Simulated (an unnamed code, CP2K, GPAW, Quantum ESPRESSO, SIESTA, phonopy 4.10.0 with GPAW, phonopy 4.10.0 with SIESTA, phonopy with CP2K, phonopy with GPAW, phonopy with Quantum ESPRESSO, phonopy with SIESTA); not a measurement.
# BaTiO3 (Pm-3m): zone-centre modes from displaced atoms, part 2 of 3

Is this structure of BaTiO3 (Pm-3m) stable at the zone centre, and do the programs agree?

Quantum ESPRESSO 7.5; DFT LDA, scalar-relativistic, plane waves, JTH PAW pseudopotentials (first level; the others are named where they enter).

So far, highest optical zone-centre mode (no LO-TO term) (cm⁻¹): step 5 (force constants by phonopy, Quantum ESPRESSO LDA (own cell)) 477.

## Step 7: From forces to phonons, GPAW LDA

Level of this step: DFT LDA, scalar-relativistic, plane waves, GPAW PAW setups (phonopy 4.10.0 with GPAW).

Input file phonons.py:

```python
import numpy as np
import phonopy

ph = phonopy.load('phonopy_disp.yaml', produce_fc=False, is_nac=False)
f = np.load('forces.npy')
ph.forces = f - f.mean(axis=1, keepdims=True)
ph.produce_force_constants()
ph.symmetrize_force_constants()
ph.run_qpoints([[0, 0, 0]])
print('THz', np.round(ph.qpoints.frequencies[0], 3))
ph.set_irreps([0, 0, 0], degeneracy_tolerance=0.05)
ph.show_irreps()
```

Started as:

```sh
$ python phonons.py
```

What it wrote:

```text
THz [-4.532 -4.532 -4.532  0.     0.     0.     5.534  5.534  5.534  8.615
  8.615  8.615 14.371 14.371 14.371]

-------------------------------
  Irreducible representations
-------------------------------
q-point: [0. 0. 0.]
Point group: m-3m
Point group at q-point: m-3m

Original rotation matrices:

     1         2         3         4         5         6
 --------  --------  --------  --------  --------  --------
  1  0  0  -1  0  0   0 -1  0   0  1  0  -1  0  0   1  0  0
  0  1  0   0 -1  0   1  0  0  -1  0  0   0 -1  0   0  1  0
  0  0  1   0  0 -1   0  0  1   0  0 -1   0  0  1   0  0 -1

     7         8         9        10        11        12
 --------  --------  --------  --------  --------  --------
  0  1  0   0 -1  0   1  0  0  -1  0  0   0 -1  0   0  1  0
 -1  0  0   1  0  0   0 -1  0   0  1  0  -1  0  0   1  0  0
  0  0  1   0  0 -1   0  0 -1   0  0  1   0  0 -1   0  0  1

    13        14        15        16        17        18
 --------  --------  --------  --------  --------  --------
 -1  0  0   1  0  0   0  1  0   0 -1  0   0  0  1   0  0 -1
  0  1  0   0 -1  0   1  0  0  -1  0  0   1  0  0  -1  0  0
  0  0 -1   0  0  1   0  0 -1   0  0  1   0  1  0   0 -1  0

    19        20        21        22        23        24
 --------  --------  --------  --------  --------  --------
  0  0  1   0  0 -1   0  0  1   0  0 -1   0  0  1   0  0 -1
  0 -1  0   0  1  0  -1  0  0   1  0  0   0  1  0   0 -1  0
  1  0  0  -1  0  0   0 -1  0   0  1  0  -1  0  0   1  0  0

    25        26        27        28        29        30
 --------  --------  --------  --------  --------  --------
  0  0 -1   0  0  1   0  0 -1   0  0  1   0  0 -1   0  0  1
  1  0  0  -1  0  0   0 -1  0   0  1  0  -1  0  0   1  0  0
  0 -1  0   0  1  0  -1  0  0   1  0  0   0  1  0   0 -1  0

    31        32        33        34        35        36
 --------  --------  --------  --------  --------  --------
  0  0 -1   0  0  1   0  1  0   0 -1  0   1  0  0  -1  0  0
[...]
37        38        39        40        41        42
 --------  --------  --------  --------  --------  --------
[...]
43        44        45        46        47        48
 --------  --------  --------  --------  --------  --------
[...]
Transformation matrix:

 1.000  0.000  0.000
 0.000  1.000  0.000
 0.000  0.000  1.000

Rotation matrices after transformation matrix:

     E         i        C4        S4       C4^2       sgh
 --------  --------  --------  --------  --------  --------
[...]
C4        S4       C4^2       sgh       C2        sgd
 --------  --------  --------  --------  --------  --------
[...]
C4^2       sgh       C2        sgd       C3        S6
 --------  --------  --------  --------  --------  --------
[...]
C2        sgd       C3        S6        C4        S4
 --------  --------  --------  --------  --------  --------
[...]
C3        S6        C2        sgd       C3        S6
 --------  --------  --------  --------  --------  --------
[...]
C4        S4        C3        S6        C4        S4
 --------  --------  --------  --------  --------  --------
[...]
0  1  0   0 -1  0   0  0  1   0  0 -1   0  0  1   0  0 -1
  1  0  0  -1  0  0   1  0  0  -1  0  0   0 -1  0   0  1  0

    C3        S6        C2        sgd       C3        S6
 --------  --------  --------  --------  --------  --------
  0 -1  0   0  1  0  -1  0  0   1  0  0   0 -1  0   0  1  0
  0  0  1   0  0 -1   0  0  1   0  0 -1   0  0 -1   0  0  1
 -1  0  0   1  0  0   0  1  0   0 -1  0   1  0  0  -1  0  0

    C2        sgd       C3        S6        C4        S4
 --------  --------  --------  --------  --------  --------
 -1  0  0   1  0  0   0  1  0   0 -1  0   1  0  0  -1  0  0
  0  0 -1   0  0  1   0  0 -1   0  0  1   0  0 -1   0  0  1
  0 -1  0   0  1  0  -1  0  0   1  0  0   0  1  0   0 -1  0

Character table:

  1 (  -4.532): T1u
    ( 3,   0.0) ( 3, 180.0) ( 1,   0.0) ( 1, 180.0) ( 1, 180.0) ( 1,   0.0)
    ( 1,   0.0) ( 1, 180.0) ( 1, 180.0) ( 1,   0.0) ( 1, 180.0) ( 1,   0.0)
    ( 1, 180.0) ( 1,   0.0) ( 1, 180.0) ( 1,   0.0) ( 0,   0.0) ( 0,   0.0)
    ( 1, 180.0) ( 1,   0.0) ( 0,   0.0) ( 0,   0.0) ( 1,   0.0) ( 1, 180.0)
    ( 0,   0.0) ( 0,   0.0) ( 1, 180.0) ( 1,   0.0) ( 0,   0.0) ( 0,   0.0)
    ( 1,   0.0) ( 1, 180.0) ( 0,   0.0) ( 0,   0.0) ( 1,   0.0) ( 1, 180.0)
    ( 0,   0.0) ( 0,   0.0) ( 1, 180.0) ( 1,   0.0) ( 0,   0.0) ( 0,   0.0)
    ( 1, 180.0) ( 1,   0.0) ( 0,   0.0) ( 0,   0.0) ( 1,   0.0) ( 1, 180.0)

  4 (  -0.000): T1u
    ( 3,   0.0) ( 3, 180.0) ( 1,   0.0) ( 1, 180.0) ( 1, 180.0) ( 1,   0.0)
    ( 1,   0.0) ( 1, 180.0) ( 1, 180.0) ( 1,   0.0) ( 1, 180.0) ( 1,   0.0)
    ( 1, 180.0) ( 1,   0.0) ( 1, 180.0) ( 1,   0.0) ( 0,   0.0) ( 0,   0.0)
    ( 1, 180.0) ( 1,   0.0) ( 0,   0.0) ( 0,   0.0) ( 1,   0.0) ( 1, 180.0)
    ( 0,   0.0) ( 0,   0.0) ( 1, 180.0) ( 1,   0.0) ( 0,   0.0) ( 0,   0.0)
    ( 1,   0.0) ( 1, 180.0) ( 0,   0.0) ( 0,   0.0) ( 1,   0.0) ( 1, 180.0)
    ( 0,   0.0) ( 0,   0.0) ( 1, 180.0) ( 1,   0.0) ( 0,   0.0) ( 0,   0.0)
    ( 1, 180.0) ( 1,   0.0) ( 0,   0.0) ( 0,   0.0) ( 1,   0.0) ( 1, 180.0)

  7 (   5.534): T1u
[...]
10 (   8.615): T2u
[...]
13 (  14.371): T1u
    ( 3,   0.0) ( 3, 180.0) ( 1,   0.0) ( 1, 180.0) ( 1, 180.0) ( 1,   0.0)
    ( 1,   0.0) ( 1, 180.0) ( 1, 180.0) ( 1,   0.0) ( 1, 180.0) ( 1,   0.0)
    ( 1, 180.0) ( 1,   0.0) ( 1, 180.0) ( 1,   0.0) ( 0,   0.0) ( 0,   0.0)
    ( 1, 180.0) ( 1,   0.0) ( 0,   0.0) ( 0,   0.0) ( 1,   0.0) ( 1, 180.0)
    ( 0,   0.0) ( 0,   0.0) ( 1, 180.0) ( 1,   0.0) ( 0,   0.0) ( 0,   0.0)
    ( 1,   0.0) ( 1, 180.0) ( 0,   0.0) ( 0,   0.0) ( 1,   0.0) ( 1, 180.0)
    ( 0,   0.0) ( 0,   0.0) ( 1, 180.0) ( 1,   0.0) ( 0,   0.0) ( 0,   0.0)
    ( 1, 180.0) ( 1,   0.0) ( 0,   0.0) ( 0,   0.0) ( 1,   0.0) ( 1, 180.0)
```

Worked out from the results:

| Property | Result |
| --- | --- |
| highest optical zone-centre mode (no LO-TO term) | 479.4 cm⁻¹ |
| lowest optical zone-centre mode | -151.2 cm⁻¹ |

No LO-TO term; unit eigenvectors of the mass-weighted matrix. The modes at Γ (shares of kinetic energy by element, %) (negative means imaginary):

| mode | frequency (cm⁻¹) | symmetry | Ba % | Ti % | O % |
| --- | --- | --- | --- | --- | --- |
| 1 | -151.2 | T1u | 0 | 46 | 54 |
| 2 | -151.2 | T1u | 0 | 46 | 54 |
| 3 | -151.2 | T1u | 0 | 46 | 54 |
| 4 | 0.0 | T1u | 59 | 21 | 21 |
| 5 | 0.0 | T1u | 59 | 21 | 21 |
| 6 | 0.0 | T1u | 59 | 21 | 21 |
| 7 | 184.6 | T1u | 41 | 31 | 27 |
| 8 | 184.6 | T1u | 41 | 31 | 27 |
| 9 | 184.6 | T1u | 41 | 31 | 27 |
| 10 | 287.4 | T2u | 0 | 0 | 100 |
| 11 | 287.4 | T2u | 0 | 0 | 100 |
| 12 | 287.4 | T2u | 0 | 0 | 100 |
| 13 | 479.4 | T1u | 0 | 2 | 98 |
| 14 | 479.4 | T1u | 0 | 2 | 98 |
| 15 | 479.4 | T1u | 0 | 2 | 98 |

The highest optical mode goes from 477.4 cm⁻¹ in the first level to 479.4 cm⁻¹ in the same cell.

## Step 8: Side by side: Quantum ESPRESSO LDA JTH PAW 50 (own cell) and GPAW LDA 650

Both runs label their modes, so like is set beside like.

Worked out from the results:

```yaml
root_mean_square_difference: 4.22 cm⁻¹
largest_difference: 7.98 cm⁻¹
```

Optical modes, paired by symmetry label. Frequencies side by side, by row:

| q (reciprocal lattice) | mode | Quantum ESPRESSO LDA JTH PAW 50 (own cell) (cm⁻¹) | GPAW LDA 650 (cm⁻¹) |
| --- | --- | --- | --- |
| 0 0 0 | 1 | -159.1 | -151.2 |
| 0 0 0 | 2 | -159.1 | -151.2 |
| 0 0 0 | 3 | -159.1 | -151.2 |
| 0 0 0 | 7 | 185.6 | 184.6 |
| 0 0 0 | 8 | 185.6 | 184.6 |
| 0 0 0 | 9 | 185.6 | 184.6 |
| 0 0 0 | 10 | 289 | 287.4 |
| 0 0 0 | 11 | 289 | 287.4 |
| 0 0 0 | 12 | 289 | 287.4 |
| 0 0 0 | 13 | 477.4 | 479.4 |
| 0 0 0 | 14 | 477.4 | 479.4 |
| 0 0 0 | 15 | 477.4 | 479.4 |

The largest difference on the solved modes is 8.0 cm⁻¹, 1.7 % of the first level's highest frequency, on a mode that goes from 159i to 151i cm⁻¹.

## Step 9: Forces on displaced atoms, SIESTA LDA DZP

Strictly confined atomic orbitals (DZP) keep the basis small; forces then carry an error of the basis and a ripple from the real-space grid.

This step: DFT LDA, numerical atomic orbitals (DZP), PseudoDojo norm-conserving pseudopotentials converted to PSML (SIESTA 5.4.2).

Input file forces.py:

```python
import os
import numpy as np
from ase.io import read, write
from ase.units import Rydberg
from ase.calculators.siesta import Siesta
from ase.calculators.siesta.parameters import Species
from glob import glob

def calculator(label):
    return Siesta(label='siesta', directory=label, command='mpirun -n 4 siesta < PREFIX.fdf > PREFIX.out', xc='PW92', basis_set='DZP',
                  energy_shift=0.02 * Rydberg, mesh_cutoff=800 * Rydberg, spin='non-polarized', pseudo_path=os.path.abspath('pseudo'), symlink_pseudos=True,
                  species=[Species(symbol=e, basis_set='DZP', pseudopotential=e + '.psml') for e in ['Ba', 'Ti', 'O']],
                  fdf_arguments={'kgrid.MonkhorstPack': ['6 0 0 0.0', '0 6 0 0.0', '0 0 6 0.0'], 'SCF.DM.Tolerance': 1e-6, 'MaxSCFIterations': 200, 'SCF.MustConverge': True,
                                 'ElectronicTemperature': '0.01 eV', 'SCF.Mixer.Weight': 0.2, 'SCF.Mixer.History': 8, 'Diag.ParallelOverK': True,
                                 'Grid.CellSampling': ['0.5 0.5 0.0', '0.5 0.0 0.5', '0.0 0.5 0.5']})

forces = []
for name in sorted(glob('POSCAR-*')):
    atoms = read(name, format='vasp')
    atoms.calc = calculator(name.replace('POSCAR', 'disp'))
    forces.append(atoms.get_forces())
    print(name, 'energy', round(atoms.get_potential_energy(), 6), 'eV  largest force', round(float(abs(forces[-1]).max()), 5), 'eV/A', flush=True)
np.save('forces.npy', np.array(forces))
```

Input file POSCAR:

```
Ba Ti O 
 1.0000000000000000
     3.9445937000000000    0.0000000000000000    0.0000000000000000
     0.0000000000000000    3.9445937000000000    0.0000000000000000
     0.0000000000000000    0.0000000000000000    3.9445937000000000
 Ba  Ti  O  
   1   1   3
Direct
  0.5000000000000000  0.5000000000000000  0.5000000000000000
  0.0000000000000000  0.0000000000000000  0.0000000000000000
  0.5000000000000000  0.0000000000000000  0.0000000000000000
  0.0000000000000000  0.5000000000000000  0.0000000000000000
  0.0000000000000000  0.0000000000000000  0.5000000000000000
```

Input file displace.py:

```python
import phonopy
from phonopy.interface.calculator import read_crystal_structure, write_supercells_with_displacements

cell, info = read_crystal_structure('POSCAR', interface_mode='vasp')
ph = phonopy.Phonopy(cell, supercell_matrix=[1, 1, 1], primitive_matrix='P')
ph.generate_displacements(distance=0.03)
write_supercells_with_displacements('vasp', ph.supercell, ph.supercells_with_displacements)
ph.save('phonopy_disp.yaml')
print(len(ph.supercells_with_displacements), 'displaced supercells of', len(ph.supercell), 'atoms')
```

Started as:

```sh
$ python displace.py
$ python forces.py
```

What it wrote:

```text
POSCAR-001 energy -3732.731891 eV  largest force 0.30623 eV/A
POSCAR-002 energy -3732.736899 eV  largest force 0.17291 eV/A
POSCAR-003 energy -3732.733821 eV  largest force 0.12912 eV/A
```

Worked out from the results:

- net force left over, by displaced cell: 3.50e-4, 9.90e-4, 0.00257 eV/Å

The largest force components lie between 0.13 and 0.31 eV/Å.

## Step 10: From forces to phonons, SIESTA LDA DZP

phonons.py is that of step 7.

Started as:

```sh
$ python phonons.py
```

What it wrote:

```text
THz [-7.092 -7.092 -7.092 -0.     0.     0.     6.648  6.648  6.648  9.174
  9.174  9.174 14.474 14.474 14.474]

-------------------------------
  Irreducible representations
-------------------------------
q-point: [0. 0. 0.]
Point group: m-3m
Point group at q-point: m-3m

Original rotation matrices:

     1         2         3         4         5         6
 --------  --------  --------  --------  --------  --------
  1  0  0  -1  0  0   0 -1  0   0  1  0  -1  0  0   1  0  0
  0  1  0   0 -1  0   1  0  0  -1  0  0   0 -1  0   0  1  0
  0  0  1   0  0 -1   0  0  1   0  0 -1   0  0  1   0  0 -1

     7         8         9        10        11        12
 --------  --------  --------  --------  --------  --------
[...]
13        14        15        16        17        18
 --------  --------  --------  --------  --------  --------
[...]
37        38        39        40        41        42
[...]
43        44        45        46        47        48
[...]
Transformation matrix:

 1.000  0.000  0.000
 0.000  1.000  0.000
[...]
C2        sgd       C3        S6        C4        S4
[...]
C3        S6        C2        sgd       C3        S6
[...]
C4        S4        C3        S6        C4        S4
[...]
C3        S6        C2        sgd       C3        S6
 --------  --------  --------  --------  --------  --------
[...]
C2        sgd       C3        S6        C4        S4
 --------  --------  --------  --------  --------  --------
[...]
0  0 -1   0  0  1   0  0 -1   0  0  1   0  0 -1   0  0  1
  0 -1  0   0  1  0  -1  0  0   1  0  0   0  1  0   0 -1  0

Character table:

  1 (  -7.092): T1u
    ( 3,   0.0) ( 3, 180.0) ( 1,   0.0) ( 1, 180.0) ( 1, 180.0) ( 1,   0.0)
    ( 1,   0.0) ( 1, 180.0) ( 1, 180.0) ( 1,   0.0) ( 1, 180.0) ( 1,   0.0)
    ( 1, 180.0) ( 1,   0.0) ( 1, 180.0) ( 1,   0.0) ( 0,   0.0) ( 0,   0.0)
[...]
4 (  -0.000): T1u
[...]
7 (   6.648): T1u
[...]
10 (   9.174): T2u
[...]
13 (  14.474): T1u
[...]
( 0,   0.0) ( 0,   0.0) ( 1, 180.0) ( 1,   0.0) ( 0,   0.0) ( 0,   0.0)
    ( 1, 180.0) ( 1,   0.0) ( 0,   0.0) ( 0,   0.0) ( 1,   0.0) ( 1, 180.0)
```

Worked out from the results:

```
highest optical zone-centre mode (no LO-TO term) : 482.8 cm⁻¹
lowest optical zone-centre mode                  : -236.6 cm⁻¹
```

No LO-TO term; unit eigenvectors of the mass-weighted matrix. Modes at Γ, with each element's share of the kinetic energy (negative means imaginary):

| mode | frequency (cm⁻¹) | symmetry | Ba % | Ti % | O % |
| --- | --- | --- | --- | --- | --- |
| 1 | -236.6 | T1u | 0 | 46 | 54 |
| 2 | -236.6 | T1u | 0 | 46 | 54 |
| 3 | -236.6 | T1u | 0 | 46 | 54 |
| 4 | 0.0 | T1u | 59 | 21 | 21 |
| 5 | 0.0 | T1u | 59 | 21 | 21 |
| 6 | 0.0 | T1u | 59 | 21 | 21 |
| 7 | 221.8 | T1u | 41 | 31 | 28 |
| 8 | 221.8 | T1u | 41 | 31 | 28 |
| 9 | 221.8 | T1u | 41 | 31 | 28 |
| 10 | 306.0 | T2u | 0 | 0 | 100 |
| 11 | 306.0 | T2u | 0 | 0 | 100 |
| 12 | 306.0 | T2u | 0 | 0 | 100 |
| 13 | 482.8 | T1u | 0 | 3 | 97 |
| 14 | 482.8 | T1u | 0 | 3 | 97 |
| 15 | 482.8 | T1u | 0 | 3 | 97 |

Displacements in mode 3 (-236.6 cm⁻¹), the largest set to 1:
```
Ba1  0.00  0.00  0.01
Ti2  0.00  0.32  0.66
O3   0.00 -0.25 -0.51
O4   0.00 -0.49 -0.51
O5   0.00 -0.25 -1.00
```

Displacements in mode 7 (221.8 cm⁻¹), the largest set to 1:
```
Ba1  0.00  0.68  0.24
Ti2  0.00 -1.00 -0.35
O3   0.00 -0.95 -0.33
O4   0.00 -0.97 -0.33
O5   0.00 -0.95 -0.34
```

The highest optical mode goes from 477 cm⁻¹ in the first level to 483 cm⁻¹ in the same cell.

## Step 11: Side by side: Quantum ESPRESSO LDA JTH PAW 50 (own cell) and SIESTA LDA DZP

Numbers from this step:

| Item | Value |
| --- | --- |
| root-mean-square difference | 43.65 cm⁻¹ |
| largest difference | 77.42 cm⁻¹ |

Optical modes, paired by symmetry label. Frequencies side by side, by row:

| q (reciprocal lattice) | mode | Quantum ESPRESSO LDA JTH PAW 50 (own cell) (cm⁻¹) | SIESTA LDA DZP (cm⁻¹) |
| --- | --- | --- | --- |
| 0 0 0 | 1 | -159.1 | -236.6 |
| 0 0 0 | 2 | -159.1 | -236.6 |
| 0 0 0 | 3 | -159.1 | -236.6 |
| 0 0 0 | 7 | 185.6 | 221.8 |
| 0 0 0 | 8 | 185.6 | 221.8 |
| 0 0 0 | 9 | 185.6 | 221.8 |
| 0 0 0 | 10 | 289 | 306 |
| 0 0 0 | 11 | 289 | 306 |
| 0 0 0 | 12 | 289 | 306 |
| 0 0 0 | 13 | 477.4 | 482.8 |
| 0 0 0 | 14 | 477.4 | 482.8 |
| 0 0 0 | 15 | 477.4 | 482.8 |

The largest difference on the solved modes is 77.4 cm⁻¹, 16 % of the first level's highest frequency, on a mode that goes from 159i to 237i cm⁻¹.

## Step 12: Displaced cells, CP2K GFN1-xTB

Extended tight binding keeps a minimal basis and fitted matrix elements, to save cost against DFT; its parameters were fitted to molecules.

This step: GFN1-xTB tight binding, periodic (CP2K 2026.2).

Input file forces.py:

```python
import os
import numpy as np
from ase.io import read, write
from ase.calculators.cp2k import CP2K
from glob import glob

INP = '''&FORCE_EVAL
 &DFT
  &QS
   METHOD xTB
   EPS_DEFAULT 1E-12
   &XTB
    GFN_TYPE 1
    DO_EWALD T
    CHECK_ATOMIC_CHARGES F
   &END
  &END
  &POISSON
   &EWALD
    EWALD_TYPE SPME
    ALPHA 1.0
    GMAX 75
   &END
  &END
  &KPOINTS
   SCHEME MONKHORST-PACK 6 6 6
   GAMMA_CENTERED T
  &END
  &SCF
   EPS_SCF 1E-6
   SCF_GUESS ATOMIC
   ADDED_MOS 10
   &DIAGONALIZATION
   &END
   &MIXING
    METHOD BROYDEN_MIXING
    ALPHA 0.2
    NBUFFER 10
   &END
   &SMEAR
    METHOD FERMI_DIRAC
    ELECTRONIC_TEMPERATURE 300
   &END
  &END
 &END
&END'''

def calculator(label):
    return CP2K(command='mpirun -n 4 cp2k.psmp -s', label=label, xc=None, basis_set=None, basis_set_file=None, potential_file=None,
                pseudo_potential=None, cutoff=None, max_scf=200, poisson_solver=None, stress_tensor=False, print_level='MEDIUM', inp=INP)

forces = []
for name in sorted(glob('POSCAR-*')):
    atoms = read(name, format='vasp')
    atoms.calc = calculator(name.replace('POSCAR', 'disp'))
    forces.append(atoms.get_forces())
    print(name, 'energy', round(atoms.get_potential_energy(), 6), 'eV  largest force', round(float(abs(forces[-1]).max()), 5), 'eV/A', flush=True)
    atoms.calc.close()
np.save('forces.npy', np.array(forces))
```

POSCAR is that of step 9.

displace.py is that of step 9.

Started as:

```sh
$ python displace.py
$ python forces.py
```

What it wrote:

```text
POSCAR-001 energy -441.153959 eV  largest force 0.26515 eV/A
POSCAR-002 energy -441.153849 eV  largest force 0.25219 eV/A
POSCAR-003 energy -441.15337 eV  largest force 0.24252 eV/A
```

Numbers from this step:

* net force left over, by displaced cell: 0, 0, 0 eV/Å

The largest force components lie between 0.24 and 0.27 eV/Å.

(Part 2 of 3 ends here.)

[Host names and launcher messages were left out of these logs when they were recorded.]

[Logs are printed without paths, hosts, clocks, repeated set-up lines and the standing remarks that a program may print on its own settings, such as how far it seeks lower states.]

[Hosts, paths, dates, database ids (printed as entryN), source tags and the programs' standing remarks are cut or masked in the printed files.]
